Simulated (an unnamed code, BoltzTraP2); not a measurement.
# Carriers in BAs, part 2 of 4

How do electrons and holes move in BAs? Find the band edges, their curvature and the transport coefficients against doping.

unnamed code; DFT LDA, scalar-relativistic, plane waves, PAW.

So far. Step 2 (A first look on a coarse mesh): The cell starts stretched (-7.1 GPa), and the mesh shows a gap of 1.09 eV. The relaxed cell has a = 3.329, c = 5.514 Å (conventional setting).

## 4. Tight relaxation

The runs that follow take small differences, which need a base closer to rest than an ordinary relaxation gives.

input.yaml reads:

```yaml
crystal:
  lattice:
    - [3.3292185091, 0.0, 0.0]
    - [-1.6646092545, 2.8831878036, 0.0]
    - [0.0, 0.0, 5.514072399]
  atoms:
    - { symbol: B, position: [0.3333333333, 0.6666666667, 0.3745386439] }
    - { symbol: B, position: [0.6666666667, 0.3333333333, 0.8745386439] }
    - { symbol: As, position: [0.3333333333, 0.6666666667, 0.0004603561] }
    - { symbol: As, position: [0.6666666667, 0.3333333333, 0.5004603561] }
kpoints:
  mp_grid: { grid: [9, 9, 6] }
hamiltonian:
  xc: lda
scf:
  occupations: { method: fixed }
output:
  forces: true
  stress: true
  eigenvalues: true
relax:
  adjacent_minimum: "off"
  f_tol: 0.001
  max_steps: 60
  cell: { stress_tol: 0.01 }
```

Launch:

```bash
$ dft run input.yaml --threads 2 --pin off --max-ram 5120MiB --backend cpu --events-out ev --progress --plain --runs-dir out
```

Numbers of over 12 decimals in the logs are rounded to 6 here.

Output:

```text
[...]
Crystal: 4 atoms, lattice volume = 52.928 Å³
Basis set: ecut = 420 eV, 1051 PW (Γ)
Bands: 22, of which v1, the nominal top of the filled ones, is band 18 counted from 1 (17 counted from 0)
Symmetry: 12 space group operations
[...]
k-points: 48 of 486 (time reversal used)
[...]
--- Relaxed structure (3 steps of the walk, 3 accepted, 1 SCFs on fresh bases) ---
[...]
cell:  # Å, volume = 52.9147 Å³
    - [3.328931, -2.88651205661217e-11, 0]
    - [-1.664465, 2.882939, 0]
    - [0, 0, 5.513613]
  atoms:
    - { symbol: B, position: [0.333333, 0.666667, 0.374536] }
    - { symbol: B, position: [0.666667, 0.333333, 0.874536] }
    - { symbol: As, position: [0.333333, 0.666667, 0.000463125] }
    - { symbol: As, position: [0.666667, 0.333333, 0.500463] }
[key lines of the parts left out:]
SCF converged after 6 iterations
Free energy (F): -9847.026643 eV
Fermi energy:    11.559187 eV
P = ⅓ Tr σ = 0.0021 GPa (0.021 kbar)
```

The job ended after 7.8 s (2 threads of Intel Xeon 6975P-C (Granite Rapids), shared host; peak memory 0.41 GiB; 15 s of CPU time).

Little changed from the start: no atom moved by 0.005 Å and no cell edge by 0.1 %.

This step gave:

| Item | Value |
| --- | --- |
| pressure | 0.002145 GPa |
| direct gap on the ground-state mesh | 2.312 eV |

## 5. Band mesh and path

Transport needs the bands over the whole zone. They are solved at fixed density on 21×21×10 points, with empty bands.

input.yaml reads:

```yaml
crystal:
  lattice:
    - [3.3289308265, 0.0, 0.0]
    - [-1.6644654132, 2.8829386632, 0.0]
    - [0.0, 0.0, 5.5136134845]
  atoms:
    - { symbol: B, position: [0.3333333333, 0.6666666667, 0.3745358752] }
    - { symbol: B, position: [0.6666666667, 0.3333333333, 0.8745358752] }
    - { symbol: As, position: [0.3333333333, 0.6666666667, 0.0004631248] }
    - { symbol: As, position: [0.6666666667, 0.3333333333, 0.5004631248] }
kpoints:
  mp_grid: { grid: [9, 9, 6] }
  band_path:
    path:
      - [[0.0, 0.0, 0.0], [0.5, 0.0, 0.0], [0.33333333, 0.33333333, 0.0], [0.0, 0.0, 0.0], [0.0, 0.0, 0.5], [0.5, 0.0, 0.5], [0.33333333, 0.33333333, 0.5], [0.0, 0.0, 0.5]]
      - [[0.5, 0.0, 0.5], [0.5, 0.0, 0.0]]
      - [[0.33333333, 0.33333333, 0.5], [0.33333333, 0.33333333, 0.0]]
    npoints: 8
hamiltonian:
  xc: lda
scf:
  occupations: { method: gaussian, width: 0.01 }
  n_extra_bands: 10
output:
  eigenvalues: true
  boltztrap: { nscf_kmesh: [21, 21, 10] }
checkpoint:
  read: start.run
  write: ck
  compress: false
  write_wavefunctions: false
  write_every: 100000
```

Output:

```text
[...]
Crystal: 4 atoms, lattice volume = 52.915 Å³
Basis set: ecut = 420 eV, 1051 PW (Γ)
Bands: 28, of which v1, the nominal top of the filled ones, is band 18 counted from 1 (17 counted from 0)
Symmetry: 12 space group operations
[...]
k-points: 48 of 486 (time reversal used)
[...]
SCF iter   2: F=-9847.026643 eV  HF=-9847.026643 eV  |F-HF|=7.28e-12  |Δ(HF+E_count)|=   4.68e-9  Δρ=4.06e-8  dr2=5.27e-13  ethr=1.00e-12  ⟨swp⟩=4.0  Hψ=4026  notcnv=0
SCF 1 converged in 2 iterations: F = -9847.026643 eV  dr2 = 5.27e-13
[...]
NSCF: frozen V_eff on 75 k-points
[...]
SCF converged after 2 iterations
Free energy (F): -9847.026643 eV
[...]
Internal energy: -9847.026643 eV  (E = F + TS)
E sigma→0 (E₀):  -9847.026643 eV
Fermi energy:    12.104232 eV
[...]
--- Band table (eV; the first three rows and the last of 48) ---
  k-point 0: bands = [... 14 lower, 9.4193, 11.1616, 11.5592, 11.5592, 13.8710, 14.2878, 14.2878, 14.6586, ... 6 higher]
  k-point 1: bands = [... 14 lower, 9.5181, 10.1336, 11.3225, 11.3225, 13.9494, 14.5215, 14.5215, 14.9959, ... 6 higher]
  k-point 2: bands = [... 14 lower, 9.8064, 9.8064, 10.8044, 10.8044, 14.1787, 14.9143, 15.0677, 15.0677, ... 6 higher]
  k-point 47: bands = [... 14 lower, 5.2333, 5.2333, 8.6544, 8.6544, 14.3411, 14.3411, 16.3711, 16.3711, ... 6 higher]
```

The job ended after 10 s (2 threads; peak memory 0.46 GiB; 20 s of CPU time).

The electronic bands at the labelled points (eV, zero at the Fermi level of the run; v1 is the highest filled band, c1 the lowest empty one):

```
    point     v4     v3     v2     v1    c1    c2    c3    c4
        Γ  -2.69  -0.94  -0.55  -0.55  1.77  2.18  2.18  2.55
  halfway  -4.34  -4.05  -2.43  -1.82  1.14  3.39  3.79  3.92
        M  -6.89  -4.92  -4.69  -2.66  0.51  3.19  3.61  4.06
  halfway  -6.93  -6.04  -4.81  -4.08  1.54  2.80  4.96  5.56
        K  -7.87  -5.51  -5.51  -5.27  0.61  5.68  5.68  7.08
  halfway  -5.37  -4.62  -2.80  -2.66  2.48  2.95  3.79  4.19
        Γ  -2.69  -0.94  -0.55  -0.55  1.77  2.18  2.18  2.55
  halfway  -2.46  -2.46  -1.02  -1.02  1.94  2.67  2.67  2.93
        A  -1.85  -1.85  -1.85  -1.85  2.43  2.43  3.65  3.65
  halfway  -4.55  -4.55  -3.16  -3.16  1.81  1.81  4.47  4.47
        L  -4.01  -4.01  -3.95  -3.95  1.20  1.20  2.19  2.19
  halfway  -5.67  -5.67  -3.62  -3.62  1.98  1.98  3.70  3.70
        H  -6.87  -6.87  -3.45  -3.45  2.24  2.24  4.27  4.27
  halfway  -4.47  -4.47  -4.16  -4.16  2.94  2.94  4.29  4.29
        A  -1.85  -1.85  -1.85  -1.85  2.43  2.43  3.65  3.65
jump to L  -4.01  -4.01  -3.95  -3.95  1.20  1.20  2.19  2.19
  halfway  -5.74  -4.68  -3.89  -3.14  0.75  1.63  3.08  4.37
        M  -6.89  -4.92  -4.69  -2.66  0.51  3.19  3.61  4.06
jump to H  -6.87  -6.87  -3.45  -3.45  2.24  2.24  4.27  4.27
  halfway  -7.61  -5.86  -4.47  -4.47  1.74  3.76  3.76  6.71
        K  -7.87  -5.51  -5.51  -5.27  0.61  5.68  5.68  7.08
```

On this path the gap is indirect, 1.05 eV, with the valence top at Γ and the conduction bottom at M. The least direct gap is 2.31 eV.

## 6. Locating the extrema

An extremum need not lie on a mesh point. Small steps around each candidate give slope and curvature, and a Newton step moves towards the true extremum.

input.yaml, the sections that differ from step 5:

```yaml
kpoints:
  mp_grid: { grid: [9, 9, 6] }
output:
  eigenvalues: true
  eigenstates:
    kpoints:
      - [0.0, 0.476190476, 0.0]
      - [0.02749287, 0.462444041, 0.0]
      - [0.0, 0.5, 0.0]
      - [0.0, 0.476190476, 0.045535659]
      - [0.019440395, 0.483306155, 0.0]
      - [0.019440395, 0.449634403, 0.0]
      - [0.019440395, 0.466470279, 0.032198573]
      - [0.019440395, 0.466470279, -0.032198573]
      - [0.0, 0.493026352, 0.032198573]
      - [0.0, 0.493026352, -0.032198573]
      - [-0.02749287, 0.489936911, 0.0]
      - [0.0, 0.452380952, 0.0]
      - [0.0, 0.476190476, -0.045535659]
      - [-0.019440395, 0.469074798, 0.0]
      - [-0.019440395, 0.502746549, 0.0]
      - [-0.019440395, 0.485910674, -0.032198573]
      - [-0.019440395, 0.485910674, 0.032198573]
      - [0.0, 0.4593546, -0.032198573]
      - [0.0, 0.4593546, 0.032198573]
# crystal, hamiltonian, scf, checkpoint: as in step 5
```

Output:

```text
[...]
Crystal: 4 atoms, lattice volume = 52.915 Å³
Basis set: ecut = 420 eV, 1051 PW (Γ)
Bands: 28, of which v1, the nominal top of the filled ones, is band 18 counted from 1 (17 counted from 0)
Symmetry: 12 space group operations
[...]
k-points: 48 of 486 (time reversal used)
[...]
SCF iter   2: F=-9847.026643 eV  HF=-9847.026643 eV  |F-HF|=7.28e-12  |Δ(HF+E_count)|=   4.68e-9  Δρ=4.06e-8  dr2=5.27e-13  ethr=1.00e-12  ⟨swp⟩=4.0  Hψ=4026  notcnv=0
SCF 1 converged in 2 iterations: F = -9847.026643 eV  dr2 = 5.27e-13
[...]
SCF converged after 2 iterations
Free energy (F): -9847.026643 eV
[...]
Internal energy: -9847.026643 eV  (E = F + TS)
E sigma→0 (E₀):  -9847.026643 eV
Fermi energy:    12.104232 eV
[...]
--- Band table (eV; the first three rows and the last of 48) ---
  k-point 0: bands = [... 14 lower, 9.4193, 11.1616, 11.5592, 11.5592, 13.8710, 14.2878, 14.2878, 14.6586, ... 6 higher]
  k-point 1: bands = [... 14 lower, 9.5181, 10.1336, 11.3225, 11.3225, 13.9494, 14.5215, 14.5215, 14.9959, ... 6 higher]
  k-point 2: bands = [... 14 lower, 9.8064, 9.8064, 10.8044, 10.8044, 14.1787, 14.9143, 15.0677, 15.0677, ... 6 higher]
  k-point 47: bands = [... 14 lower, 5.2333, 5.2333, 8.6544, 8.6544, 14.3411, 14.3411, 16.3711, 16.3711, ... 6 higher]
```

The job ended after 2.6 s (2 threads; peak memory 0.4 GiB).

## 7. Locating the extrema

input.yaml, the sections that differ from step 6:

```yaml
output:
  eigenvalues: true
  eigenstates:
    kpoints:
      - [0.0, 0.500006619, 0.0]
      - [0.00916429, 0.495424474, 0.0]
      - [0.0, 0.507943127, 0.0]
      - [0.0, 0.500006619, 0.015178553]
      - [0.006480132, 0.502378512, 0.0]
      - [0.006480132, 0.491154595, 0.0]
      - [0.006480132, 0.496766553, 0.010732858]
      - [0.006480132, 0.496766553, -0.010732858]
      - [0.0, 0.505618578, 0.010732858]
      - [0.0, 0.505618578, -0.010732858]
      - [-0.00916429, 0.504588764, 0.0]
      - [0.0, 0.492070111, 0.0]
      - [0.0, 0.500006619, -0.015178553]
      - [-0.006480132, 0.497634726, 0.0]
      - [-0.006480132, 0.508858644, 0.0]
      - [-0.006480132, 0.503246685, -0.010732858]
      - [-0.006480132, 0.503246685, 0.010732858]
      - [0.0, 0.494394661, -0.010732858]
      - [0.0, 0.494394661, 0.010732858]
# crystal, kpoints, hamiltonian, scf, checkpoint: as in step 6
```

Output:

```text
[...]
Crystal: 4 atoms, lattice volume = 52.915 Å³
Basis set: ecut = 420 eV, 1051 PW (Γ)
Bands: 28, of which v1, the nominal top of the filled ones, is band 18 counted from 1 (17 counted from 0)
Symmetry: 12 space group operations
[...]
k-points: 48 of 486 (time reversal used)
[...]
--- Band table (eV; the first three rows and the last of 48) ---
  k-point 0: bands = [... 14 lower, 9.4193, 11.1616, 11.5592, 11.5592, 13.8710, 14.2878, 14.2878, 14.6586, ... 6 higher]
  k-point 1: bands = [... 14 lower, 9.5181, 10.1336, 11.3225, 11.3225, 13.9494, 14.5215, 14.5215, 14.9959, ... 6 higher]
  k-point 2: bands = [... 14 lower, 9.8064, 9.8064, 10.8044, 10.8044, 14.1787, 14.9143, 15.0677, 15.0677, ... 6 higher]
  k-point 47: bands = [... 14 lower, 5.2333, 5.2333, 8.6544, 8.6544, 14.3411, 14.3411, 16.3711, 16.3711, ... 6 higher]
[key lines of the parts left out:]
SCF converged after 2 iterations
Free energy (F): -9847.026643 eV
Fermi energy:    12.104232 eV
```

It took 2.4 s on 2 threads; peak memory 0.4 GiB; 4.4 s of CPU time.

## 8. Curvature at the band edges

The curvature is taken from levels at small steps around each extremum, in 13 directions and at two step lengths.

input.yaml, the sections that differ from step 7:

```yaml
output:
  eigenvalues: true
  eigenstates:
    kpoints:
      - [0.0, 0.500000012, 0.0]
      - [0.004238526, 0.497880749, 0.0]
      - [0.0, 0.503670684, 0.0]
      - [0.0, 0.500000012, 0.007020151]
      - [0.002997091, 0.501097023, 0.0]
      - [0.002997091, 0.49590591, 0.0]
      - [0.002997091, 0.498501467, 0.004963996]
      - [0.002997091, 0.498501467, -0.004963996]
      [... 151 more points cut here ...]
# crystal, kpoints, hamiltonian, scf, checkpoint: as in step 7
```

Output:

```text
[...]
Crystal: 4 atoms, lattice volume = 52.915 Å³
Basis set: ecut = 420 eV, 1051 PW (Γ)
Bands: 28, of which v1, the nominal top of the filled ones, is band 18 counted from 1 (17 counted from 0)
Symmetry: 12 space group operations
[...]
k-points: 48 of 486 (time reversal used)
[...]
SCF iter   2: F=-9847.026643 eV  HF=-9847.026643 eV  |F-HF|=7.28e-12  |Δ(HF+E_count)|=   4.68e-9  Δρ=4.06e-8  dr2=5.27e-13  ethr=1.00e-12  ⟨swp⟩=4.0  Hψ=4026  notcnv=0
SCF 1 converged in 2 iterations: F = -9847.026643 eV  dr2 = 5.27e-13
[...]
SCF converged after 2 iterations
Free energy (F): -9847.026643 eV
[...]
Internal energy: -9847.026643 eV  (E = F + TS)
E sigma→0 (E₀):  -9847.026643 eV
Fermi energy:    12.104232 eV
[...]
--- Band table (eV; the first three rows and the last of 48) ---
  k-point 0: bands = [... 14 lower, 9.4193, 11.1616, 11.5592, 11.5592, 13.8710, 14.2878, 14.2878, 14.6586, ... 6 higher]
  k-point 1: bands = [... 14 lower, 9.5181, 10.1336, 11.3225, 11.3225, 13.9494, 14.5215, 14.5215, 14.9959, ... 6 higher]
  k-point 2: bands = [... 14 lower, 9.8064, 9.8064, 10.8044, 10.8044, 14.1787, 14.9143, 15.0677, 15.0677, ... 6 higher]
  k-point 47: bands = [... 14 lower, 5.2333, 5.2333, 8.6544, 8.6544, 14.3411, 14.3411, 16.3711, 16.3711, ... 6 higher]
```

Run time: 5.5 s. Hardware: 2 threads; peak memory 0.4 GiB.

This step gave:

```
gap                             : 1.051 eV
least direct gap at the extrema : 2.312 eV
```

Principal masses from central differences at 0.008 and 0.03 1/Å; none where several bands meet, where no mass tensor could be fitted or where the gap at the point is too small for a parabola. Band extrema:

```
      band  point      k1      k2  k3  valleys in the zone  degeneracy  E - E_VBM (eV)  direct gap there (eV)  m1 (m_e)  m2 (m_e)  m3 (m_e)  DOS mass of one valley (m_e)  conductivity mass (m_e)  non-parabolicity (1/eV)
conduction      M       0    -0.5   0                    3           1           1.051                  3.166     0.123      1.22      1.41                         0.597                    0.311                        -
conduction      K  0.3333  0.3333   0                    2           1           1.158                  5.879     0.245      0.42      0.42                         0.351                    0.339                        -
   valence      Γ       0       0   0                    1           2               0                  2.312         -         -         -                             -                        -                        -
```

Cartesian directions of the cell. Directional masses, by row:

```
      band  point  branch from the edge  offset from the edge (eV)  m along 100 (m_e)  m along 010 (m_e)  m along 001 (m_e)  m along 110 (m_e)  m along 101 (m_e)  m along 011 (m_e)  m along 111 (m_e)
conduction      M                     1                          0              0.123               1.41               1.22              0.227              0.224               1.31              0.311
conduction      K                     1                          0               0.42               0.42              0.245               0.42              0.309              0.309              0.339
   valence      Γ                     1                          0               0.53               0.53              0.524               0.53              0.527              0.527              0.528
   valence      Γ                     2                          0              0.164              0.164              0.524              0.164               0.25               0.25              0.213
```

The band alignment (eV, zero at the valence-band maximum):

```
              energy (eV)
conduction M         1.05
conduction K         1.16
   valence Γ         0.00
   valence Γ         0.00
```

The refined gap is 1.051 eV, 39 meV under the value on the ground-state mesh, which misses an extremum.

(Part 2 of 4 ends here.)

[Launcher and loader lines and one remark on files are left out of these logs.]

[Logs are printed without paths, hosts, clocks, repeated set-up lines and the standing remarks that a program may print on its own settings, such as how far it seeks lower states.]

[Hosts, paths, dates, database ids (printed as entryN), source tags and the programs' standing remarks are cut or masked in the printed files.]
